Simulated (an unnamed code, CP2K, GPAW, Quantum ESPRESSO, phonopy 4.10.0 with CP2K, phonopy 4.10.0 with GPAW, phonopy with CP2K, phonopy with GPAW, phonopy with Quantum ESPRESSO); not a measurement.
# BN (P6_3/mmc): frozen phonons in the unit cell, part 2 of 3

Aim: the zone-centre modes of BN (P6_3/mmc) from the forces on displaced atoms, in more than one program.

Quantum ESPRESSO 7.5; DFT LDA, scalar-relativistic, plane waves, JTH PAW pseudopotentials (first level; the others are named where they enter).

So far, highest optical zone-centre mode (no LO-TO term) (cm⁻¹): step 5 (force constants by phonopy, Quantum ESPRESSO LDA (own cell)) 1387.

The database entry behind the starting cell differs from later determinations by our own check (about 0.3 % short, minor phase), so it need not match the best structure at ambient conditions.

### 7. Forces on displaced atoms, GPAW LDA (own cell)

Level of this step: DFT LDA, scalar-relativistic, plane waves, GPAW PAW setups (GPAW).

Input file forces.py:

```python
import os
import numpy as np
from ase.io import read, write
from gpaw import GPAW, PW, FermiDirac
from glob import glob
from ase.parallel import parprint, world

def calculator(label):
    return GPAW(mode=PW(650), xc='LDA', kpts={'size': (9, 9, 4), 'gamma': True}, occupations=FermiDirac(0.01),
                convergence={'forces': 1e-4, 'density': 1e-7}, maxiter=200, txt=label + '.txt')

forces = []
for name in sorted(glob('POSCAR-*')):
    atoms = read(name, format='vasp')
    atoms.calc = calculator(name.replace('POSCAR', 'disp'))
    forces.append(atoms.get_forces())
    parprint(name, 'energy', round(atoms.get_potential_energy(), 6), 'eV  largest force', round(float(abs(forces[-1]).max()), 5), 'eV/A', flush=True)
if world.rank == 0:
    np.save('forces.npy', np.array(forces))
```

Input file POSCAR:

```
B  N 
 1.0000000000000000
     2.4886675135257530    0.0000000000000000    0.0000000000000000
    -1.2443337317628760    2.1552493027201116    0.0000000000000000
     0.0000000000000000    0.0000000000000000    6.3740980000000018
 B   N  
   2   2
Direct
  0.3333333333333333  0.6666666666666666  0.2500000000000000
  0.6666666666666666  0.3333333333333333  0.7499999999999999
  0.3333333333333333  0.6666666666666666  0.7499999999999999
  0.6666666666666666  0.3333333333333333  0.2500000000000000
```

Input file displace.py:

```python
import phonopy
from phonopy.interface.calculator import read_crystal_structure, write_supercells_with_displacements

cell, info = read_crystal_structure('POSCAR', interface_mode='vasp')
ph = phonopy.Phonopy(cell, supercell_matrix=[1, 1, 1], primitive_matrix='P')
ph.generate_displacements(distance=0.02)
write_supercells_with_displacements('vasp', ph.supercell, ph.supercells_with_displacements)
ph.save('phonopy_disp.yaml')
print(len(ph.supercells_with_displacements), 'displaced supercells of', len(ph.supercell), 'atoms')
```

Run with:

```sh
python displace.py
mpirun -n 4 gpaw python forces.py
```

The program printed:

```text
POSCAR-001 energy -38.533732 eV  largest force 0.31383 eV/A
POSCAR-002 energy -38.533691 eV  largest force 0.31457 eV/A
```

Worked out from the results:

| Quantity | Value |
| --- | --- |
| net force left over, by displaced cell | 5.00e-5, 1.60e-4 eV/Å |

The largest force component is 0.31 eV/Å. The forces are taken at 650 eV, well under the cutoff of the relaxation, so they carry a larger basis error.

### 8. From forces to phonons, GPAW LDA (own cell)

Input file phonons.py:

```python
import numpy as np
import phonopy

ph = phonopy.load('phonopy_disp.yaml', produce_fc=False, is_nac=False)
f = np.load('forces.npy')
ph.forces = f - f.mean(axis=1, keepdims=True)
ph.produce_force_constants()
ph.symmetrize_force_constants()
ph.run_qpoints([[0, 0, 0]])
print('THz', np.round(ph.qpoints.frequencies[0], 3))
ph.set_irreps([0, 0, 0], degeneracy_tolerance=0.05)
ph.show_irreps()
```

Run with:

```sh
python phonons.py
```

The program printed:

```text
THz [-0.    -0.     0.     1.674  1.674  3.817 22.279 24.214 41.575 41.575
 41.577 41.577]

-------------------------------
  Irreducible representations
-------------------------------
q-point: [0. 0. 0.]
Point group: 6/mmm
Point group at q-point: 6/mmm

Original rotation matrices:

     1         2         3         4         5         6
 --------  --------  --------  --------  --------  --------
  1  0  0  -1  0  0   1 -1  0  -1  1  0   0 -1  0   0  1  0
  0  1  0   0 -1  0   1  0  0  -1  0  0   1 -1  0  -1  1  0
  0  0  1   0  0 -1   0  0  1   0  0 -1   0  0  1   0  0 -1

     7         8         9        10        11        12
 --------  --------  --------  --------  --------  --------
 -1  0  0   1  0  0  -1  1  0   1 -1  0   0  1  0   0 -1  0
  0 -1  0   0  1  0  -1  0  0   1  0  0  -1  1  0   1 -1  0
  0  0  1   0  0 -1   0  0  1   0  0 -1   0  0  1   0  0 -1

    13        14        15        16        17        18
 --------  --------  --------  --------  --------  --------
  0 -1  0   0  1  0  -1  0  0   1  0  0  -1  1  0   1 -1  0
 -1  0  0   1  0  0  -1  1  0   1 -1  0   0  1  0   0 -1  0
  0  0 -1   0  0  1   0  0 -1   0  0  1   0  0 -1   0  0  1

    19        20        21        22        23        24
 --------  --------  --------  --------  --------  --------
  0  1  0   0 -1  0   1  0  0  -1  0  0   1 -1  0  -1  1  0
  1  0  0  -1  0  0   1 -1  0  -1  1  0   0 -1  0   0  1  0
  0  0 -1   0  0  1   0  0 -1   0  0  1   0  0 -1   0  0  1

Transformation matrix:

 1.000  0.000  0.000
 0.000  1.000  0.000
 0.000  0.000  1.000

Rotation matrices after transformation matrix:

     E         i        C6        S3        C3        S6
 --------  --------  --------  --------  --------  --------
  1  0  0  -1  0  0   1 -1  0  -1  1  0   0 -1  0   0  1  0
  0  1  0   0 -1  0   1  0  0  -1  0  0   1 -1  0  -1  1  0
  0  0  1   0  0 -1   0  0  1   0  0 -1   0  0  1   0  0 -1

    C2        sgh       C3        S6        C6        S3
 --------  --------  --------  --------  --------  --------
 -1  0  0   1  0  0  -1  1  0   1 -1  0   0  1  0   0 -1  0
  0 -1  0   0  1  0  -1  0  0   1  0  0  -1  1  0   1 -1  0
  0  0  1   0  0 -1   0  0  1   0  0 -1   0  0  1   0  0 -1

   C2''       sgv       C2'       sgd      C2''       sgv
 --------  --------  --------  --------  --------  --------
  0 -1  0   0  1  0  -1  0  0   1  0  0  -1  1  0   1 -1  0
 -1  0  0   1  0  0  -1  1  0   1 -1  0   0  1  0   0 -1  0
  0  0 -1   0  0  1   0  0 -1   0  0  1   0  0 -1   0  0  1

    C2'       sgd      C2''       sgv       C2'       sgd
 --------  --------  --------  --------  --------  --------
  0  1  0   0 -1  0   1  0  0  -1  0  0   1 -1  0  -1  1  0
  1  0  0  -1  0  0   1 -1  0  -1  1  0   0 -1  0   0  1  0
  0  0 -1   0  0  1   0  0 -1   0  0  1   0  0 -1   0  0  1

Character table:

  1 (  -0.000): Not found. Try adjusting tolerance value in IRREPS.
    ( 3,   0.0) ( 3, 180.0) ( 2,   0.0) ( 2, 180.0) ( 0,   0.0) ( 0,   0.0)
    ( 1, 180.0) ( 1,   0.0) ( 0,   0.0) ( 0,   0.0) ( 2,   0.0) ( 2, 180.0)
    ( 1, 180.0) ( 1,   0.0) ( 1, 180.0) ( 1,   0.0) ( 1, 180.0) ( 1,   0.0)
    ( 1, 180.0) ( 1,   0.0) ( 1, 180.0) ( 1,   0.0) ( 1, 180.0) ( 1,   0.0)

  4 (   1.674): E2g
    ( 2,   0.0) ( 2,   0.0) ( 1, 180.0) ( 1, 180.0) ( 1, 180.0) ( 1, 180.0)
    ( 2,   0.0) ( 2,   0.0) ( 1, 180.0) ( 1, 180.0) ( 1, 180.0) ( 1, 180.0)
    ( 0,   0.0) ( 0,   0.0) ( 0,   0.0) ( 0,   0.0) ( 0,   0.0) ( 0,   0.0)
    ( 0,   0.0) ( 0,   0.0) ( 0,   0.0) ( 0,   0.0) ( 0,   0.0) ( 0,   0.0)

  6 (   3.817): B1g
    ( 1,   0.0) ( 1,   0.0) ( 1, 180.0) ( 1, 180.0) ( 1,   0.0) ( 1,   0.0)
    ( 1, 180.0) ( 1, 180.0) ( 1,   0.0) ( 1,   0.0) ( 1, 180.0) ( 1, 180.0)
    ( 1, 180.0) ( 1, 180.0) ( 1,   0.0) ( 1,   0.0) ( 1, 180.0) ( 1, 180.0)
    ( 1,   0.0) ( 1,   0.0) ( 1, 180.0) ( 1, 180.0) ( 1,   0.0) ( 1,   0.0)

  7 (  22.279): A2u
    ( 1,   0.0) ( 1, 180.0) ( 1,   0.0) ( 1, 180.0) ( 1,   0.0) ( 1, 180.0)
    ( 1,   0.0) ( 1, 180.0) ( 1,   0.0) ( 1, 180.0) ( 1,   0.0) ( 1, 180.0)
    ( 1, 180.0) ( 1,   0.0) ( 1, 180.0) ( 1,   0.0) ( 1, 180.0) ( 1,   0.0)
    ( 1, 180.0) ( 1,   0.0) ( 1, 180.0) ( 1,   0.0) ( 1, 180.0) ( 1,   0.0)

  8 (  24.214): B1g
    ( 1,   0.0) ( 1,   0.0) ( 1, 180.0) ( 1, 180.0) ( 1,   0.0) ( 1,   0.0)
    ( 1, 180.0) ( 1, 180.0) ( 1,   0.0) ( 1,   0.0) ( 1, 180.0) ( 1, 180.0)
    ( 1, 180.0) ( 1, 180.0) ( 1,   0.0) ( 1,   0.0) ( 1, 180.0) ( 1, 180.0)
    ( 1,   0.0) ( 1,   0.0) ( 1, 180.0) ( 1, 180.0) ( 1,   0.0) ( 1,   0.0)

  9 (  41.575): Not found. Try adjusting tolerance value in IRREPS.
    ( 4,   0.0) ( 0,   0.0) ( 0,   0.0) ( 2, 180.0) ( 2, 180.0) ( 0,   0.0)
    ( 0,   0.0) ( 4,   0.0) ( 2, 180.0) ( 0,   0.0) ( 0,   0.0) ( 2, 180.0)
    ( 0,   0.0) ( 0,   0.0) ( 0,   0.0) ( 0,   0.0) ( 0,   0.0) ( 0,   0.0)
    ( 0,   0.0) ( 0,   0.0) ( 0,   0.0) ( 0,   0.0) ( 0,   0.0) ( 0,   0.0)
```

Worked out from the results:

- lowest optical zone-centre mode: 55.84 cm⁻¹

No LO-TO term; unit eigenvectors of the mass-weighted matrix. The modes at Γ (shares of kinetic energy by element, %):

| mode | frequency (cm⁻¹) | B % | N % |
| --- | --- | --- | --- |
| 1 | 0.0 | 44 | 56 |
| 2 | 0.0 | 44 | 56 |
| 3 | 0.0 | 44 | 56 |
| 4 | 55.8 | 44 | 56 |
| 5 | 55.8 | 44 | 56 |
| 6 | 127.3 | 44 | 56 |
| 7 | 743.1 | 56 | 44 |
| 8 | 807.7 | 56 | 44 |
| 9 | 1386.8 | 56 | 44 |
| 10 | 1386.8 | 56 | 44 |
| 11 | 1386.8 | 56 | 44 |
| 12 | 1386.8 | 56 | 44 |

The highest optical mode goes from 1387.3 cm⁻¹ in the first level to 1386.8 cm⁻¹, in a cell 0.8 % smaller.

### 9. Side by side: Quantum ESPRESSO LDA JTH PAW 50 (own cell) and GPAW LDA 650 (own cell)

Modes are matched by rank at each shared wavevector, so modes of unlike symmetry can be paired where their order differs.

Numbers from this step:

| Item | Value |
| --- | --- |
| root-mean-square difference | 3.36 cm⁻¹ |
| largest difference | 6.17 cm⁻¹ |

Mode numbers are those of the first run; the acoustic modes at Γ are left out. Frequencies side by side, by row:

| q (reciprocal lattice) | mode | Quantum ESPRESSO LDA JTH PAW 50 (own cell) (cm⁻¹) | GPAW LDA 650 (own cell) (cm⁻¹) |
| --- | --- | --- | --- |
| 0 0 0 | 4 | 52.33 | 55.84 |
| 0 0 0 | 5 | 52.33 | 55.84 |
| 0 0 0 | 6 | 121.2 | 127.3 |
| 0 0 0 | 7 | 748.6 | 743.1 |
| 0 0 0 | 8 | 810.5 | 807.7 |
| 0 0 0 | 9 | 1387 | 1387 |
| 0 0 0 | 10 | 1387 | 1387 |
| 0 0 0 | 11 | 1387 | 1387 |
| 0 0 0 | 12 | 1387 | 1387 |

The largest difference on the solved modes is 6.2 cm⁻¹, 0.44 % of the first level's highest frequency, between 121 and 127 cm⁻¹ as paired by rank.

### 10. The level's own cell, CP2K LDA DZVP-MOLOPT-SR-GTH

A level has its own equilibrium cell, which is sought here; levels that aren't relaxed below take the first one's cell. Gaussian orbitals (DZVP-MOLOPT-SR-GTH) carry the states and a plane-wave grid the density; both limit the forces.

This step: DFT LDA, Gaussian and plane waves, DZVP-MOLOPT-SR-GTH basis, GTH pseudopotentials (CP2K 2026.2).

Input file relax.py:

```python
import os
import numpy as np
from ase.io import read, write
from ase.units import Rydberg
from ase.calculators.cp2k import CP2K
from ase.constraints import FixSymmetry
from ase.optimize import BFGS
from ase.filters import FrechetCellFilter

INP = '''&FORCE_EVAL
 &DFT
  &XC
   &XC_FUNCTIONAL PADE
   &END
  &END
  &MGRID
   REL_CUTOFF 60
  &END
  &QS
   EPS_DEFAULT 1E-12
  &END
  &KPOINTS
   SCHEME MONKHORST-PACK 9 9 4
   GAMMA_CENTERED T
  &END
  &SCF
   EPS_SCF 2E-8
   SCF_GUESS ATOMIC
   ADDED_MOS 8
   &DIAGONALIZATION
   &END
   &MIXING
    METHOD BROYDEN_MIXING
    ALPHA 0.2
    NBUFFER 10
   &END
   &SMEAR
    METHOD FERMI_DIRAC
    ELECTRONIC_TEMPERATURE 300
   &END
  &END
 &END
&END'''

def calculator(label):
    return CP2K(command='mpirun -n 4 cp2k.psmp -s', label=label, xc=None, basis_set='DZVP-MOLOPT-SR-GTH', basis_set_file='BASIS_MOLOPT',
                potential_file='GTH_POTENTIALS', pseudo_potential='GTH-PADE', cutoff=1200 * Rydberg, max_scf=200,
                stress_tensor=True, print_level='MEDIUM', inp=INP)

atoms = read('POSCAR')
atoms.set_constraint(FixSymmetry(atoms, symprec=1e-3))
atoms.calc = calculator('relax')
opt = BFGS(FrechetCellFilter(atoms), trajectory='relax.traj')
if not opt.run(fmax=0.002, steps=80):
    raise RuntimeError('relaxation not converged')
print('cell', atoms.cell.cellpar().round(4), 'volume per atom', round(atoms.get_volume() / len(atoms), 4))
```

Input file POSCAR:

```
B  N 
 1.0000000000000000
     2.4876732072089536    0.0000000000000000    0.0000000000000000
    -1.2438366036044768    2.1543881937568634    0.0000000000000000
     0.0000000000000000    0.0000000000000000    6.4313545000000021
 B   N  
   2   2
Direct
  0.3333333333333333  0.6666666666666666  0.2500000000000000
  0.6666666666666666  0.3333333333333333  0.7500000000000000
  0.3333333333333333  0.6666666666666666  0.7500000000000000
  0.6666666666666666  0.3333333333333333  0.2500000000000000
```

Run with:

```sh
python relax.py
```

The program printed:

```text
[clock times left out]
Step          Energy          fmax
BFGS:    0     -702.014941        0.071511
BFGS:    1     -702.015079        0.055971
BFGS:    2     -702.015323        0.022760
[...]
BFGS:    6     -702.015924        0.011628
BFGS:    7     -702.015932        0.001945
cell [  2.4906   2.4906   6.5246  90.      90.     120.    ] volume per atom 8.7628
```

Step by step:

| step | energy less that of the first step (eV) | largest force (eV/Å) | volume (Å³) |
| --- | --- | --- | --- |
| 1 | 0.0000 | 0.0009 | 34.47 |
| 2 | -0.0001 | 0.0009 | 34.49 |
| 3 | -0.0004 | 0.0009 | 34.57 |
| 4 | -0.0004 | 0.0009 | 34.58 |
| 5 | -0.0007 | 0.0009 | 34.80 |
| 6 | -0.0009 | 0.0010 | 34.95 |
| 7 | -0.0010 | 0.0010 | 35.05 |
| 8 | -0.0010 | 0.0010 | 35.05 |

| conventional cell, symmetrised | before | after | change |
| --- | --- | --- | --- |
| a (Å) | 2.488 | 2.491 | +0.1 % |
| b (Å) | 2.488 | 2.491 | +0.1 % |
| c (Å) | 6.431 | 6.525 | +1.4 % |
| volume (Å³/atom) | 8.62 | 8.76 | +1.7 % |

Final coordinates:

```
CELL_PARAMETERS angstrom
2.49063 0.00000 0.00000
-1.24532 2.15695 0.00000
0.00000 0.00000 6.52460
ATOMIC_POSITIONS crystal
B 0.33333 0.66667 0.25000
B 0.66667 0.33333 0.75000
N 0.33333 0.66667 0.75000
N 0.66667 0.33333 0.25000
```

Worked out from the results:

* volume per atom: 8.763 Å³

Its volume is 1.7 % above that of the first level.

### 11. Forces on displaced atoms, CP2K LDA DZVP-MOLOPT-SR-GTH (own cell)

Input file forces.py:

```python
import os
import numpy as np
from ase.io import read, write
from ase.units import Rydberg
from ase.calculators.cp2k import CP2K
from glob import glob

INP = '''&FORCE_EVAL
 &DFT
  &XC
   &XC_FUNCTIONAL PADE
   &END
  &END
  &MGRID
   REL_CUTOFF 60
  &END
  &QS
   EPS_DEFAULT 1E-12
  &END
  &KPOINTS
   SCHEME MONKHORST-PACK 9 9 4
   GAMMA_CENTERED T
  &END
  &SCF
   EPS_SCF 2E-8
   SCF_GUESS ATOMIC
   ADDED_MOS 8
   &DIAGONALIZATION
   &END
   &MIXING
    METHOD BROYDEN_MIXING
    ALPHA 0.2
    NBUFFER 10
   &END
   &SMEAR
    METHOD FERMI_DIRAC
    ELECTRONIC_TEMPERATURE 300
   &END
  &END
 &END
&END'''

def calculator(label):
    return CP2K(command='mpirun -n 4 cp2k.psmp -s', label=label, xc=None, basis_set='DZVP-MOLOPT-SR-GTH', basis_set_file='BASIS_MOLOPT',
                potential_file='GTH_POTENTIALS', pseudo_potential='GTH-PADE', cutoff=1200 * Rydberg, max_scf=200,
                stress_tensor=False, print_level='MEDIUM', inp=INP)

forces = []
for name in sorted(glob('POSCAR-*')):
    atoms = read(name, format='vasp')
    atoms.calc = calculator(name.replace('POSCAR', 'disp'))
    forces.append(atoms.get_forces())
    print(name, 'energy', round(atoms.get_potential_energy(), 6), 'eV  largest force', round(float(abs(forces[-1]).max()), 5), 'eV/A', flush=True)
    atoms.calc.close()
np.save('forces.npy', np.array(forces))
```

Input file POSCAR:

```
B  N 
 1.0000000000000000
     2.4906323827438057    0.0000000000000000    0.0000000000000000
    -1.2453161913719029    2.1569509149443027    0.0000000000000000
     0.0000000000000000    0.0000000000000000    6.5245962000000004
 B   N  
   2   2
Direct
  0.3333333333333333  0.6666666666666666  0.2500000000000000
  0.6666666666666666  0.3333333333333333  0.7499999999999999
  0.3333333333333333  0.6666666666666666  0.7499999999999999
  0.6666666666666666  0.3333333333333333  0.2500000000000000
```

displace.py is that of step 7.

Run with:

```sh
python displace.py
python forces.py
```

The program printed:

```text
POSCAR-001 energy -702.012451 eV  largest force 0.30985 eV/A
POSCAR-002 energy -702.012423 eV  largest force 0.3107 eV/A
```

Worked out from the results:

```yaml
net_force_left_over_by_displaced_cell: 3.00e-5, 0.00156 eV/Å
```

The largest force component is 0.31 eV/Å.

### 12. Force constants by phonopy, CP2K LDA DZVP-MOLOPT-SR-GTH (own cell)

phonons.py is that of step 8.

Run with:

```sh
python phonons.py
```

The program printed:

```text
THz [-0.     0.     0.     1.593  1.593  3.318 22.27  24.221 41.719 41.719
 41.725 41.725]

-------------------------------
  Irreducible representations
-------------------------------
q-point: [0. 0. 0.]
Point group: 6/mmm
Point group at q-point: 6/mmm

Original rotation matrices:

     1         2         3         4         5         6
 --------  --------  --------  --------  --------  --------
  1  0  0  -1  0  0   1 -1  0  -1  1  0   0 -1  0   0  1  0
  0  1  0   0 -1  0   1  0  0  -1  0  0   1 -1  0  -1  1  0
  0  0  1   0  0 -1   0  0  1   0  0 -1   0  0  1   0  0 -1

     7         8         9        10        11        12
 --------  --------  --------  --------  --------  --------
[...]
13        14        15        16        17        18
 --------  --------  --------  --------  --------  --------
[...]
19        20        21        22        23        24
[...]
Transformation matrix:

 1.000  0.000  0.000
 0.000  1.000  0.000
 0.000  0.000  1.000

Rotation matrices after transformation matrix:

     E         i        C6        S3        C3        S6
[...]
C2        sgh       C3        S6        C6        S3
[...]
C2''       sgv       C2'       sgd      C2''       sgv
 --------  --------  --------  --------  --------  --------
[...]
C2'       sgd      C2''       sgv       C2'       sgd
 --------  --------  --------  --------  --------  --------
[...]
1  0  0  -1  0  0   1 -1  0  -1  1  0   0 -1  0   0  1  0
  0  0 -1   0  0  1   0  0 -1   0  0  1   0  0 -1   0  0  1

Character table:

  1 (  -0.000): Not found. Try adjusting tolerance value in IRREPS.
    ( 3,   0.0) ( 3, 180.0) ( 2,   0.0) ( 2, 180.0) ( 0,   0.0) ( 0,   0.0)
    ( 1, 180.0) ( 1,   0.0) ( 0,   0.0) ( 0,   0.0) ( 2,   0.0) ( 2, 180.0)
    ( 1, 180.0) ( 1,   0.0) ( 1, 180.0) ( 1,   0.0) ( 1, 180.0) ( 1,   0.0)
[...]
4 (   1.593): E2g
[...]
6 (   3.318): B1g
[...]
7 (  22.270): A2u
[...]
8 (  24.221): B1g
[...]
9 (  41.719): Not found. Try adjusting tolerance value in IRREPS.
[...]
( 0,   0.0) ( 0,   0.0) ( 0,   0.0) ( 0,   0.0) ( 0,   0.0) ( 0,   0.0)
    ( 0,   0.0) ( 0,   0.0) ( 0,   0.0) ( 0,   0.0) ( 0,   0.0) ( 0,   0.0)
```

Numbers from this step:

* highest optical zone-centre mode (no LO-TO term): 1392 cm⁻¹
* lowest optical zone-centre mode: 53.14 cm⁻¹

No LO-TO term; unit eigenvectors of the mass-weighted matrix. Modes at Γ, with each element's share of the kinetic energy:

| mode | frequency (cm⁻¹) | B % | N % |
| --- | --- | --- | --- |
| 1 | 0.0 | 44 | 56 |
| 2 | 0.0 | 44 | 56 |
| 3 | 0.0 | 44 | 56 |
| 4 | 53.1 | 44 | 56 |
| 5 | 53.1 | 44 | 56 |
| 6 | 110.7 | 44 | 56 |
| 7 | 742.9 | 56 | 44 |
| 8 | 807.9 | 56 | 44 |
| 9 | 1391.6 | 56 | 44 |
| 10 | 1391.6 | 56 | 44 |
| 11 | 1391.8 | 56 | 44 |
| 12 | 1391.8 | 56 | 44 |

The highest optical mode goes from 1387 cm⁻¹ in the first level to 1392 cm⁻¹, in a cell 1.7 % larger.

### 13. The two compared: Quantum ESPRESSO LDA JTH PAW 50 (own cell) and CP2K LDA DZVP-MOLOPT-SR-GTH 1200 (own cell)

Modes are paired by rank here, not by symmetry.

Worked out from the results:

```
root-mean-square difference : 5.03 cm⁻¹
largest difference          : 10.5 cm⁻¹
```

Mode numbers are those of the first run; the acoustic modes at Γ are left out. Frequencies side by side, by row:

| q (reciprocal lattice) | mode | Quantum ESPRESSO LDA JTH PAW 50 (own cell) (cm⁻¹) | CP2K LDA DZVP-MOLOPT-SR-GTH 1200 (own cell) (cm⁻¹) |
| --- | --- | --- | --- |
| 0 0 0 | 4 | 52.33 | 53.14 |
| 0 0 0 | 5 | 52.33 | 53.14 |
| 0 0 0 | 6 | 121.2 | 110.7 |
| 0 0 0 | 7 | 748.6 | 742.9 |
| 0 0 0 | 8 | 810.5 | 807.9 |
| 0 0 0 | 9 | 1387 | 1392 |
| 0 0 0 | 10 | 1387 | 1392 |
| 0 0 0 | 11 | 1387 | 1392 |
| 0 0 0 | 12 | 1387 | 1392 |

The largest difference on the solved modes is 10.5 cm⁻¹, 0.76 % of the first level's highest frequency, between 121 and 111 cm⁻¹ as paired by rank.

### 14. Forces on displaced atoms, GPAW LDA szp(dzp)

Atomic orbitals (szp(dzp)) on a grid make a smaller and less complete basis than plane waves.

This step: DFT LDA, scalar-relativistic, numerical atomic orbitals (szp(dzp)), GPAW PAW setups (GPAW 26.7.0).

Input file forces.py:

```python
import os
import numpy as np
from ase.io import read, write
from gpaw import GPAW, FermiDirac
from glob import glob
from ase.parallel import parprint, world

def calculator(label):
    return GPAW(mode='lcao', basis='szp(dzp)', h=0.14, xc='LDA', kpts={'size': (9, 9, 4), 'gamma': True},
                occupations=FermiDirac(0.01), convergence={'density': 1e-7}, maxiter=200, txt=label + '.txt')

forces = []
for name in sorted(glob('POSCAR-*')):
    atoms = read(name, format='vasp')
    atoms.calc = calculator(name.replace('POSCAR', 'disp'))
    forces.append(atoms.get_forces())
    parprint(name, 'energy', round(atoms.get_potential_energy(), 6), 'eV  largest force', round(float(abs(forces[-1]).max()), 5), 'eV/A', flush=True)
if world.rank == 0:
    np.save('forces.npy', np.array(forces))
```

Input file POSCAR:

```
B  N 
 1.0000000000000000
     2.4876732072089536    0.0000000000000000    0.0000000000000000
    -1.2438366036044768    2.1543881937568634    0.0000000000000000
     0.0000000000000000    0.0000000000000000    6.4313545000000021
 B   N  
   2   2
Direct
  0.3333333333333333  0.6666666666666666  0.2500000000000000
  0.6666666666666666  0.3333333333333333  0.7500000000000000
  0.3333333333333333  0.6666666666666666  0.7500000000000000
  0.6666666666666666  0.3333333333333333  0.2500000000000000
```

displace.py is that of step 11.

Run with:

```sh
python displace.py
mpirun -n 4 gpaw python forces.py
```

The program printed:

```text
POSCAR-001 energy -35.406447 eV  largest force 0.35051 eV/A
POSCAR-002 energy -35.406653 eV  largest force 0.35069 eV/A
```

Worked out from the results:

```yaml
net_force_left_over_by_displaced_cell: 0.00665, 0.01947 eV/Å
```

The largest force component is 0.35 eV/Å.

[end of part 2 of 3]

[Host names and launcher messages were left out of these logs when they were recorded.]

[Logs are printed without paths, hosts, clocks, repeated set-up lines and the standing remarks that a program may print on its own settings, such as how far it seeks lower states.]

[Hosts, paths, dates, database ids (printed as entryN), source tags and the programs' standing remarks are cut or masked in the printed files.]
